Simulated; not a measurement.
# From HSE06 to G0W0: SnS2 (P6_3mc)

How far does one-shot GW move the HSE06 gap of SnS2 (P6_3mc)?

Main program and level: unnamed code; HSE06, then G0W0 on it, plane waves, PAW.

### 1. The structure

It takes space group P6_3mc (No. 186, hexagonal). The conventional cell has a = 3.676 Å, b = 3.676 Å, c = 12.339 Å, α = 90.00°, β = 90.00°, γ = 120.00°. Nearest to Sn lie 6 S at 2.58 Å. Nearest to S lie 3 Sn at 2.58 Å. Nearest to S lie 3 Sn at 2.58 Å. Farther neighbours and most contacts between anions are not listed.

The cell and positions are those that the Materials Project relaxed with its own functionals (PBE, PBE+U or r2SCAN), kept fixed. This is not the form that SnS2 usually takes at ambient conditions.

The logs state that the PAW files were generated under PBE.

### 2. HSE06 levels on the mesh and at listed points

HSE06 mixes in a quarter of exact exchange at short range.

This step: DFT, HSE06, plane waves, PAW; PAW set soft_1.

input.yaml

```yaml
crystal:
  lattice:
    - [3.6758468805, 0.0, 0.0]
    - [-1.8379234402, 3.1833767789, 0.0]
    - [0.0, 0.0, 12.33894862]
  atoms:
    - { symbol: Sn, position: [0.33333333, 0.66666667, 0.62501007] }
    - { symbol: Sn, position: [0.66666667, 0.33333333, 0.12501007] }
    - { symbol: S, position: [0.66666667, 0.33333333, 0.74340412] }
    - { symbol: S, position: [0.33333333, 0.66666667, 0.24340412] }
    - { symbol: S, position: [0.0, 0.0, 0.00658781] }
    - { symbol: S, position: [0.0, 0.0, 0.50658781] }
kpoints:
  mp_grid: { grid: [6, 6, 2] }
  band_path:
    path:
      - [0.0, 0.0, 0.0]
      - [0.5, 0.0, 0.0]
      - [0.33333333, 0.33333333, 0.0]
      - [0.0, 0.0, 0.5]
      - [0.5, 0.0, 0.5]
      - [0.33333333, 0.33333333, 0.5]
      - [0.133333332, 0.133333332, 0.0]
    npoints: 1
hamiltonian:
  xc: hse06
  pseudopotentials: { kind: paw, paw: { folder: soft_1 } }
scf:
  occupations: { method: fixed }
  n_extra_bands: 6
output:
  eigenvalues: true
```

Run with:

```bash
$ dft run input.yaml --threads 4 --pin off --max-ram 138240MiB --backend cuda --events-out ev --progress --plain --runs-dir out --devices 1 --max-vram 26GiB
```

Numbers of over 12 decimals in the logs are rounded to 6 here.

The log of the run:

```text
scf.n_extra_bands = 6 over 26 filled bands (N_el = 52.0): the run solves 32 bands
GPUs: using 1 of 1 available (devices: 1).
Engine: dft, x86_64-unknown-linux-gnu
Pseudopotentials: kind: paw
Pseudopotential: Sn, paw, valence charge 14, recommended cutoff 420 eV (normal), soft_1/Sn.paw
Pseudopotential: S, paw, valence charge 6, recommended cutoff 420 eV (normal), soft_1/S.paw
Functional definition: HSE06
  parameter a = 0.25
  parameter omega = 0.11/bohr
  exchange = pbe_x - a*pbe_x_sr(omega) + a*exact_x_sr(omega)
  correlation = pbe_c
davidson cushion auto → on  (no smearing: the cushion is to keep the highest requested band from converging to the state above it; pin scf.eigensolver.cushion to override)
device memory: the entry about to start is reckoned to put 1.2 GiB on a device that reports 49.2 GiB free (of which the cap on the GPU budget leaves the run 26.0 GiB)
GPU FFT provider: cuFFT
GPU libraries: cuBLAS 13.8.2, cuFFT 12.4.0, cuSOLVER 12.3.4
Crystal: 6 atoms, lattice volume = 144.386 Å³
Basis set: ecut = 420 eV, 2837 PW (Γ)
Bands: 32, of which v1, the nominal top of the filled ones, is band 26 counted from 1 (25 counted from 0)
Symmetry: 12 space group operations
Space group: P63mc (ITA 186), of the structure as read, at distance tolerance 5.2e-5 Å
k-points: 14 of 72
Non-local potential: Sn, projectors of the file, l = 0: 2, l = 1: 2, l = 2: 2, l = 3: 1
Non-local potential: S, projectors of the file, l = 0: 2, l = 1: 2, l = 2: 1
PAW form: soft (Blöchl's): semilocal exchange-correlation on the pseudo side does not see the compensation charge
PAW frozen core: Sn, regenerated for the run's functional, and the local potential with it (the file was generated under x = pbe(κ = 0.804, μ = 0.219515), c = pbe(β = 0.066725))
PAW frozen core: S, regenerated for the run's functional, and the local potential with it (the file was generated under x = pbe(κ = 0.804, μ = 0.219515), c = pbe(β = 0.066725))
PAW one-centre angular grid: Sn, 590 points (default); XC on 64 Gauss nodes
PAW one-centre angular grid: S, 110 points (default); XC on 64 Gauss nodes
Initial density: superposition of atomic densities (chi_scale 0.1, normalization cell, long waves kept (reshape's long-wave potential 0.10 eV rms))
Initial wavefunctions: pseudopotential atomic-orbital guess
GPU buffer pool allocated for 56250 grid points (all kernels)
GPU transforms: local potential and band sums: pruned to the plane-wave sphere, on 25×25×90
Functional: x = pbe(κ = 0.804, μ = 0.219515), c = pbe(β = 0.066725), warm-up for x = pbe(κ = 0.804, μ = 0.219515) + 0.25 (exact − pbe) at short range (hse, ω = 0.207870 Å⁻¹), c = pbe(β = 0.066725); HSE06 as pw.x's `hse` composes it (authors' and Libxc's form: `xc: wpbeh`)
SCF iter   1: F=—  HF=-15659.329524 eV  |F-HF|=—  |Δ(HF+E_count)|=         —  Δρ=3.14e-2  dr2=1.56e0  ethr=1.00e-1  ⟨swp⟩=4.1  Hψ=1381  notcnv=0
preconditioner: auto → none  [insulator: Δε(μ)=1.587 eV  Ē_g=15.705 eV  n_scr=38 (ndim 8)  ℏωp=22.3 eV  f_vac=0.025]
SCF iter   2: F=—  HF=-15659.063364 eV  |F-HF|=—  |Δ(HF+E_count)|=   2.66e-1  Δρ=1.30e-2  dr2=1.83e-1  ethr=3.01e-3  ⟨swp⟩=5.1  Hψ=1315  notcnv=0  defer=6
SCF iter   3: F=—  HF=-15659.063571 eV  |F-HF|=—  |Δ(HF+E_count)|=   2.06e-4  Δρ=6.79e-3  dr2=6.92e-2  ethr=3.52e-4  ⟨swp⟩=4.4  Hψ=1225  notcnv=0  defer=5
SCF iter   4: F=—  HF=-15659.056402 eV  |F-HF|=—  |Δ(HF+E_count)|=   7.17e-3  Δρ=2.00e-3  dr2=1.12e-2  ethr=1.33e-4  ⟨swp⟩=4.1  Hψ=1207  notcnv=0  defer=1
iter 5 solved again at ethr=4.33e-7 eV; its pass at ethr=2.15e-5 eV (dr2=2.25e-4 eV) is discarded
SCF iter   5: F=—  HF=-15659.054622 eV  |F-HF|=—  |Δ(HF+E_count)|=   1.78e-3  Δρ=3.33e-4  dr2=2.16e-4  ethr=4.33e-7  ⟨swp⟩=4.8  Hψ=2691  notcnv=0  defer=1
SCF iter   6: F=-15659.054617 eV  HF=-15659.054621 eV  |F-HF|=4.80e-6  |Δ(HF+E_count)|=   2.92e-7  Δρ=6.80e-5  dr2=1.03e-5  ethr=4.16e-7  ⟨swp⟩=3.9  Hψ=1238  notcnv=0
SCF 1 stopped early in 6 iterations: F = -15659.054617 eV  dr2 = 1.03e-5
  greatest PAW one-centre occupation: 0.993 electrons in one spin orbital (limit 2), on the Sn atom at site 1 (counted from 0), in its partial waves of l = 2
device memory: the entry about to start is reckoned to put 1.8 GiB (of the 1.9 GiB reckoned in all, the device holds 0.1 GiB already) on a device that reports 49.2 GiB free (of which the cap on the GPU budget leaves the run 25.9 GiB)
GPU FFT provider: cuFFT
GPU libraries: cuBLAS 13.8.2, cuFFT 12.4.0, cuSOLVER 12.3.4
Initial density: handed on by an earlier stage of this run
Initial wavefunctions: those handed on with the density
GPU buffer pool allocated for 56250 grid points (all kernels)
GPU transforms: local potential and band sums: pruned to the plane-wave sphere, on 25×25×90
Functional: x = pbe(κ = 0.804, μ = 0.219515) + 0.25 (exact − pbe) at short range (hse, ω = 0.207870 Å⁻¹), c = pbe(β = 0.066725); HSE06 as pw.x's `hse` composes it (authors' and Libxc's form: `xc: wpbeh`)
Exchange kernel: α = 0.2500, screened, ω = 0.2079 Å⁻¹, Wigner–Seitz truncation, v(0) = 1046.4131 eV·Å³, q-mesh 6×6×2, nearest image of the exchange supercell L = 22.06 Å, pair-density grid 15×15×54, without the augmentation charges, whose exchange is taken in its separable form by FFT convolution over the k-point mesh (sized by the pseudopotential files, 24×24×90 at the most), smooth part of the exact exchange by density-matrix convolution in up to 4.03 GiB of GPU memory as planned if the GPU has room (build and FFT work areas not counted)
Frozen-core exchange: fock
SCF iter   1: F=—  HF=-15669.501529 eV  |F-HF|=—  |Δ(HF+E_count)|=         —  Δρ=5.02e-3  dr2=3.11e-2  ethr=1.98e-7  ⟨swp⟩=10.1  Hψ=2944  notcnv=0
preconditioner: auto → none  [insulator: Δε(μ)=2.211 eV  Ē_g=17.554 eV  n_scr=38 (ndim 8)  ℏωp=22.3 eV  f_vac=0.050]
SCF iter   2: F=—  HF=-15669.491560 eV  |F-HF|=—  |Δ(HF+E_count)|=   9.97e-3  Δρ=1.13e-3  dr2=4.19e-3  ethr=1.98e-7  ⟨swp⟩=6.0  Hψ=2001  notcnv=0
SCF iter   3: F=—  HF=-15669.509676 eV  |F-HF|=—  |Δ(HF+E_count)|=   1.81e-2  Δρ=8.96e-4  dr2=8.35e-4  ethr=1.98e-7  ⟨swp⟩=6.3  Hψ=2109  notcnv=0
SCF iter   4: F=—  HF=-15669.509411 eV  |F-HF|=—  |Δ(HF+E_count)|=   2.65e-4  Δρ=6.59e-5  dr2=4.60e-5  ethr=1.98e-7  ⟨swp⟩=3.6  Hψ=1454  notcnv=0
SCF iter   5: F=-15669.509764 eV  HF=-15669.509777 eV  |F-HF|=1.28e-5  |Δ(HF+E_count)|=   3.66e-4  Δρ=1.20e-4  dr2=2.01e-5  ethr=1.34e-8  ⟨swp⟩=6.4  Hψ=2002  notcnv=0  defer=7
SCF 2 stopped early in 5 iterations: F = -15669.509764 eV  dr2 = 2.01e-5
  greatest PAW one-centre occupation: 0.994 electrons in one spin orbital (limit 2), on the Sn atom at site 0 (counted from 0), in its partial waves of l = 2
hybrid outer 1: dexx = +2.092e-2 eV, tail = 1.01e-4 eV
GPU FFT provider: cuFFT
GPU libraries: cuBLAS 13.8.2, cuFFT 12.4.0, cuSOLVER 12.3.4
GPU buffer pool allocated for 56250 grid points (all kernels)
GPU transforms: local potential and band sums: pruned to the plane-wave sphere, on 25×25×90
Exchange kernel: α = 0.2500, screened, ω = 0.2079 Å⁻¹, Wigner–Seitz truncation, v(0) = 1046.4131 eV·Å³, q-mesh 6×6×2, nearest image of the exchange supercell L = 22.06 Å, pair-density grid 15×15×54, without the augmentation charges, whose exchange is taken in its separable form by FFT convolution over the k-point mesh (sized by the pseudopotential files, 24×24×90 at the most), smooth part of the exact exchange by density-matrix convolution in up to 4.03 GiB of GPU memory as planned if the GPU has room (build and FFT work areas not counted)
Frozen-core exchange: fock
SCF iter   1: F=—  HF=-15669.509095 eV  |F-HF|=—  |Δ(HF+E_count)|=         —  Δρ=3.79e-5  dr2=3.83e-6  ethr=9.76e-7  ⟨swp⟩=3.2  Hψ=1050  notcnv=0
preconditioner: auto → none  [insulator: Δε(μ)=2.244 eV  Ē_g=17.601 eV  n_scr=38 (ndim 8)  ℏωp=22.3 eV  f_vac=0.053]
SCF iter   2: F=—  HF=-15669.509098 eV  |F-HF|=—  |Δ(HF+E_count)|=   3.24e-6  Δρ=2.44e-5  dr2=1.39e-6  ethr=6.32e-9  ⟨swp⟩=5.0  Hψ=1552  notcnv=0
iter 3 solved again at ethr=1.61e-10 eV; its pass at ethr=2.42e-9 eV (dr2=8.39e-8 eV) is discarded
SCF iter   3: F=-15669.509098 eV  HF=-15669.509098 eV  |F-HF|=4.60e-8  |Δ(HF+E_count)|=   3.58e-7  Δρ=8.47e-6  dr2=9.53e-8  ethr=1.61e-10  ⟨swp⟩=3.2  Hψ=2180  notcnv=0
SCF 3 converged in 3 iterations: F = -15669.509098 eV  dr2 = 9.53e-8
  greatest PAW one-centre occupation: 0.994 electrons in one spin orbital (limit 2), on the Sn atom at site 1 (counted from 0), in its partial waves of l = 2
hybrid outer 2: dexx = +2.685e-6 eV, tail = 2.68e-7 eV, Δε = 2.36e-3 eV (about 1.72e-4 eV left of the loop's levels)
device memory: the entry about to start is reckoned to put 0.7 GiB on a device that reports 49.1 GiB free (of which the cap on the GPU budget leaves the run 26.0 GiB)
NSCF: frozen V_eff on 7 k-points
hybrid SCF converged: 2 outer / 8 inner (+6 warm-up), last move |dexx| = 2.69e-6 eV, tail = 2.68e-7 eV
Stability not checked: this state was not tested for a lower state beside it, because the functional holds exact exchange (a hybrid, or Hartree-Fock), whose exchange loop this test does not read (fock_operator; see scf.lower_state_search)
Free energy (F): -15669.509097 eV
Frozen-core exchange: fock
Harris-Foulkes:  -15669.509097 eV  (|F-HF|=4.60e-8)
Internal energy: -15669.509097 eV  (E = F + TS)
E sigma→0 (E₀):  -15669.509097 eV
Fermi energy:    5.024672 eV
--- Per-component energies (eV) ---
  E_band       = -361.156493
  E_kinetic    = 755.465584
  E_local      = -3827.319772  (includes V_loc(G=0)·N_el)
  E_nonlocal   = 422.262131
  E_hartree    = 1776.716500
  E_xc         = -485.979013
  E_vxc        = -392.969343  (∫ρ·V_xc dr)
  E_exx        = -118.169698  (= α·E_x^exact, valence–valence)
  E_paw        = -11189.616526  (= ΣΔE_a)
  E_vpaw       = -635.685629  (= ΣTr[D̂ρ^β])
  E_aug_tail   = 0.000605  (compensation charges beyond the density's cutoff)
  E_ewald      = -3003.013266
  E_core_change = 0.144358  (= ΣΔE_core)
  E_smearing   = -0.000000  (= −TS)
  E_closure    = -0.000000  (closes the sum)
  Σ components = -15669.509097   (vs F -15669.509097, Δ=0.00e0)
--- Band table (eV; the first three rows and the last of 14) ---
  k-point 0: bands = [... 22 lower, 4.8043, 4.8834, 4.8834, 4.8929, 7.9428, 8.9348, 9.6697, 9.7608, ... 2 higher]
  k-point 1: bands = [... 22 lower, 4.8468, 4.8468, 4.8468, 4.8468, 8.5047, 8.5047, 9.7142, 9.7142, ... 2 higher]
  k-point 2: bands = [... 22 lower, 3.9239, 4.8952, 4.8990, 5.0247, 8.8345, 8.9520, 10.5426, 10.8451, ... 2 higher]
  k-point 13: bands = [... 22 lower, 4.2763, 4.2763, 4.2764, 4.2764, 8.6556, 8.6556, 12.3244, 12.3244, ... 2 higher]
```

The job ended after 25 s (1 × NVIDIA H100 80GB HBM3 (shared by 3 runs) with 4 threads of AMD EPYC 7R13 (Zen 3), shared host; peak memory 1.2 GiB; 30 s of CPU time).

This step gave:

| Quantity | Value |
| --- | --- |
| gap | 2.244 eV |
| valence top at | k = (0.000, 0.167, 0.000) |
| conduction bottom at | M |
| least direct gap | 2.466 eV |
| exact-exchange fraction | 0.25 |

Over mesh and listed points the gap is 2.244 eV, from k = (0.000, 0.167, 0.000) to k = (0.500, 0.000, 0.000). The least direct gap found is 2.466 eV, at k = (0.500, 0.000, 0.000).

(Continued in part 2 of 2.)

[Paths, hosts, dates, memory and timing lines, banners, echoed tables and standing remarks are left out of the program output.]

[Logs are printed without paths, hosts, clocks, repeated set-up lines and the standing remarks that a program may print on its own settings, such as how far it seeks lower states.]

[Runs of the session that timed out or met a known fault of the program may be left out.]

[Cells called generated may have been cut or substituted from an entry of the Crystallography Open Database or the Materials Project.]

[Hosts, paths, dates, database ids (printed as entryN), source tags and the programs' standing remarks are cut or masked in the printed files.]

[Where an RPA ε∞ is given, it is that of the G0W0 mesh and is not shown converged in it. Names of k-points follow the symmetry that the program found, which can be lower than the space group named. Band edges on a path are those of the sampled points; other points can move an edge, and change direct to indirect where valleys lie close.]

[Hybrid gaps are those of their k-mesh and are not shown converged in it.]
